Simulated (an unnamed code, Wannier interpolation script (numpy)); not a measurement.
# CoPd: Hall response at cheaper and tighter settings, part 2 of 2

Aim: repeat the whole chain for CoPd with tighter settings, and see what each step buys.

unnamed code; PBEsol, plane waves, spinors with spin–orbit coupling; Wannier interpolation.

So far. Step 5 (SCF on spinors, the unnamed code): The run ends ferromagnetic, in the typed pattern. Step 5 (SCF on spinors, the unnamed code): Against the run before, the free energy moves by -449 meV an atom.

**7. Berry-phase sums**

Level of this step: Wannier interpolation of PBEsol plane-wave DFT on spinors with spin-orbit coupling, norm-conserving fully relativistic potentials; rigid bands, intrinsic parts; majority spin along the axis (Wannier interpolation script (numpy)).

The script again builds its own model from the overlaps and sums it.

The input, berry.in:

```
seed = w
model = projections
fermi_energy = 18.59376
temperature = 100
threads = 2
electrons = 19
moments = 0.000 -0.000 1.846  0.000 -0.000 0.245
meshes = 12 12 12  30 30 30  48 48 48
reduce_mesh = true
outer_window = 10.3 60.67
frozen_window = 10.3 21.59
subspace_iterations = 15
spread_steps = 150
start = atomic
broadening = 0.1
plane = -0.5 -0.5 -0.0  1 0 0  0 1 0
plane_points = 61
node_window = 0.2
node_mesh = 14
tight_binding_limit = true
bands_file = bands.tsv
path = 0 0 0  0.5 0.5 0.5  0.81149967 0.18850033 0.5  0.5 -0.18850033 0.18850033  0.5 0 -0  0 0 0
check_window = 1.5
```

The run is started by

```sh
> python berry.py berry.in
```

The program printed:

```text
Wannier interpolation of Berry-phase quantities

 bands 86, functions 36, k-points 216 (6 6 6), neighbours 8
 states in the outer window: 58 to 69; frozen: 20 to 24
 subspace: Omega_I = 24.4274 A^2 after 15 iterations; least singular value of the projections 3.66e-02; spread descent 62 steps; share on the trial orbitals 0.9924
 total spread 39.6653 A^2
   n      centre (A)                     spread (A^2)
   1    0.0000    0.0000    0.0000     1.4071
   2    0.0000    0.0000    0.0000     1.4250
   3    0.0000    0.0000    0.0000     1.7722
   4    0.0000    0.0000    0.0000     1.8090
   5    0.0000    0.0000    0.0000     1.6314
   6    0.0000    0.0000    0.0000     1.6776
[...]
sums are averaged over 12 operations of the point group (6 with time reversal)
 Fermi level of the model for 19 electrons at 100 K: 18.5521 eV (-42 meV from the typed one)

 bands on the path within 1.5 eV of the Fermi level: miss against the run's own, r.m.s. 3.4 meV, largest 39 meV (1116 levels)
 model ready after 34 s

 anomalous Hall conductivity at the Fermi level (S/cm)
   mesh            T = 0: yz          zx          xy    |  T: yz          zx          xy       seconds   points summed
   12   12   12          0.0         0.0        38.3  |         0.0         0.0        50.4       2.4      1728
   30   30   30          0.0         0.0       -59.7  |         0.0         0.0       -11.2       5.7      4104
   48   48   48          0.0         0.0      -317.6  |         0.0         0.0      -219.6      17.7     14040
 mesh 12 12 12: spin Hall z:xy x:yz y:zx     292.3    1683.8     582.9; orbital     682.7    2497.3    2445.5; Nernst   0.000   0.000  -0.345
 mesh 30 30 30: spin Hall z:xy x:yz y:zx     377.8    1685.4     565.6; orbital     532.0    2648.6    2290.3; Nernst   0.000   0.000  -0.417
 mesh 48 48 48: spin Hall z:xy x:yz y:zx     316.5    1499.7     866.8; orbital     589.7    2547.4    2390.3; Nernst   0.000   0.000   0.180
 without the off-diagonal position elements, mesh 30 30 30, at T:         0.0         0.0        -5.6
 largest part removed by the averaging on the shifted mesh 12 12 12 (noise of model and mesh): ahc 145, shc 576, ohc 179

 at the Fermi level, T = 100 K: states below 18.986, density of states 2.091 /eV a cell
 anomalous Nernst conductivity yz zx xy (A/(m K)):     0.000     0.000     0.180
 plasma energies xx yy zz (eV):    5.842    5.842    5.499
 spin moment of the model (muB):    0.000    0.000    2.188
 orbital moment about the atoms (muB):   0.0000   0.0000   0.1528
 spin Hall conductivity ((hbar/e) S/cm); rows current, columns field
   x       152.2        0.0        0.0
             0.0     -152.2     1499.7
             0.0     -866.8        0.0
   y         0.0     -152.2    -1499.7
          -152.2        0.0        0.0
           866.8        0.0        0.0
   z         0.0      316.5        0.0
          -316.5        0.0        0.0
             0.0        0.0        0.0
 orbital (atom-centred) Hall conductivity ((hbar/e) S/cm); rows current, columns field
   x      -479.6        0.0        0.0
             0.0      479.6     2547.4
             0.0    -2390.3        0.0
   y         0.0      479.6    -2547.4
           479.6        0.0        0.0
          2390.3        0.0        0.0
   z         0.0      589.7        0.0
          -589.7        0.0        0.0
             0.0        0.0        0.0
[...]
curvature map on 61 x 61 points: largest |Omega| x y z (A^2)       78.0      469.8      117.5

 touching points of neighbouring bands within 0.2 eV: 24 found (24 s; the search isn't exhaustive)
    k (fractional)              lower band  E-EF (eV)  Chern number
  -0.0680  -0.0443   0.4545       18      -0.046 line or unresolved
  -0.0443  -0.0678   0.4546       18      -0.046 line or unresolved
   0.4541  -0.0697  -0.0443       18      -0.045 line or unresolved
  -0.0696   0.4541  -0.0443       18      -0.045 line or unresolved
  -0.0443   0.4538  -0.0705       18      -0.045 line or unresolved
   0.4538  -0.0443  -0.0706       18      -0.045 line or unresolved
   0.0550   0.0467  -0.4578       18      -0.050 line or unresolved
   0.0504  -0.4583   0.0497       18      -0.051 line or unresolved
  -0.4583   0.0504   0.0497       18      -0.051 line or unresolved
  -0.4785  -0.4785   0.0051       17      -0.076       +1
  -0.4784   0.0051  -0.4784       17      -0.077       +1
   0.0051  -0.4784  -0.4784       17      -0.077       +1
   0.1409   0.0502  -0.4514       18       0.005 line or unresolved
   0.0501   0.1409  -0.4515       18       0.005 line or unresolved
   0.0502  -0.4513   0.1403       18       0.004 line or unresolved
  -0.4513   0.0502   0.1403       18       0.004 line or unresolved
  -0.4514   0.1406   0.0501       18       0.005 line or unresolved
   0.1406  -0.4514   0.0501       18       0.005 line or unresolved
  -0.0502   0.4513  -0.1403       18       0.004 line or unresolved
   0.4513  -0.0502  -0.1403       18       0.004 line or unresolved
  -0.1409  -0.0502   0.4514       18       0.005 line or unresolved
  -0.0501  -0.1409   0.4515       18       0.005 line or unresolved
   0.4514  -0.1406  -0.0501       18       0.005 line or unresolved
  -0.1406   0.4514  -0.0501       18       0.005 line or unresolved

 done after 96 s
```

It took 96 s on 2 threads of Arm Neoverse V2, shared host; peak memory 0.98 GiB; 2.1 min of CPU time.

Counting electrons on the dense mesh moves the Fermi energy by -42 meV from the typed one; the mesh and smearing of the self-consistent run and the miss of the model all enter. All sums of the script use the moved value.

The model follows the run's bands within 1.5 eV of the Fermi energy to 3.4 meV r.m.s. and 39 meV at worst, inside the 50 and 400 meV that were set as limits.

On the meshes from coarse to fine the Hall conductivity along the spin axis at 100 K reads 50, -11 and -220 S/cm. The last step changes it by about 95 %, so the sum is not converged.

On the meshes from coarse to fine the spin Hall component z:xy at 100 K reads 292, 378 and 316 (hbar/e) S/cm. The last step changes it by about 19 %, so the sum is not converged.

**8. Trends**

```
                              run  Hall conductivity along the spin axis (S/cm)  spin Hall conductivity ((hbar/e) S/cm)  miss along the path near the Fermi energy, r.m.s. (eV)  core-minutes
 910 eV, SCF 7×7×7, Wannier 5×5×5                                          -340                                     287                                                  0.0108            19
1040 eV, SCF 9×9×9, Wannier 6×6×6                                          -220                                     316                                                 0.00337            39
```

The runs together. Table of anomalous Hall conductivity by shift of the Fermi energy, zero at the neutral filling:

```
shift of the Fermi energy (eV)  910 eV, SCF 7×7×7, Wannier 5×5×5 (S/cm)  1040 eV, SCF 9×9×9, Wannier 6×6×6 (S/cm)
                         -1.50                                     -458                                      -630
                         -1.35                                    -1383                                     -1513
                         -1.20                                    -2109                                     -2614
                         -1.05                                    -3436                                     -2449
                         -0.95                                    -2036                                     -1795
                         -0.80                                    -1955                                     -1788
                         -0.65                                    -1621                                     -1533
                         -0.50                                     -930                                      -891
                         -0.35                                     -470                                      -480
                         -0.20                                     -258                                      -413
                         -0.05                                    -49.8                                      -106
                          0.00                                     -340                                      -220
                          0.05                                     -136                                      68.9
                          0.20                                      379                                       204
                          0.35                                     66.7                                       146
                          0.50                                      162                                       463
                          0.65                                     1192                                      1035
                          0.80                                     1262                                      1478
                          0.95                                      959                                      1252
                          1.05                                      484                                       335
                          1.20                                      220                                       202
                          1.35                                      147                                       139
                          1.50                                      107                                      97.8
```

**9. What came out**

```
Hall conductivity along the spin axis, 910 eV, SCF 7×7×7, Wannier 5×5×5  : -340 S/cm, in doubt
Hall conductivity along the spin axis, 1040 eV, SCF 9×9×9, Wannier 6×6×6 : -220 S/cm, in doubt
```

In words: From the first to the last of the runs compared the Hall conductivity along the spin axis goes from -340 to -220 S/cm, at 2.1 times the cost; the last two runs differ by about 120, less than the last mesh step of their own sums (311), so at the Fermi energy no effect of these settings is shown. In doubt for 910 eV, SCF 7×7×7, Wannier 5×5×5: the Hall value (not converged in the mesh) and the spin Hall value (not converged in the mesh; on the coarsest mesh the averaging over the point group removed a part that isn't small against it). In doubt for 1040 eV, SCF 9×9×9, Wannier 6×6×6: the Hall value (not converged in the mesh; on the coarsest mesh the averaging over the point group removed a part that isn't small against it) and the spin Hall value (not converged in the mesh; on the coarsest mesh the averaging over the point group removed a part that isn't small against it). 1 further run of the series didn't reach a zone sum or differed in other settings, and is left out. The key l_leaves_out is set in some of the runs alone, so the orbital Hall values in their logs rest on different operators. The spin Hall value goes 287? → 316? (? marks a value in doubt). Even the last cutoff lies under the one recommended for the potentials. The net moment goes 2.03 → 2.11 μB, and the miss along the path 11 → 3.4 meV. Only the intrinsic part is computed; wherever there are carriers, scattering adds side-jump and skew parts of either sign. The typed magnetic state was kept; it was not shown to be the lowest, and a real sample may order otherwise. The cell comes from a database of computed structures and need not be a phase that has been made.

[Logs and program files are shortened in this print: banners, set-up blocks, solver, clock and traceback lines can be left out without a mark of their own.]

[Logs are printed without paths, hosts, clocks, repeated set-up lines and the standing remarks that a program may print on its own settings, such as how far it seeks lower states.]

[Hosts, paths, dates, database ids (printed as entryN), source tags and the programs' standing remarks are cut or masked in the printed files.]

[Where a cell is said to come from a database of computed structures, the database is the Materials Project.]

[Lattice constants of own cells that a recipe calls measured were typed without a cited source.]
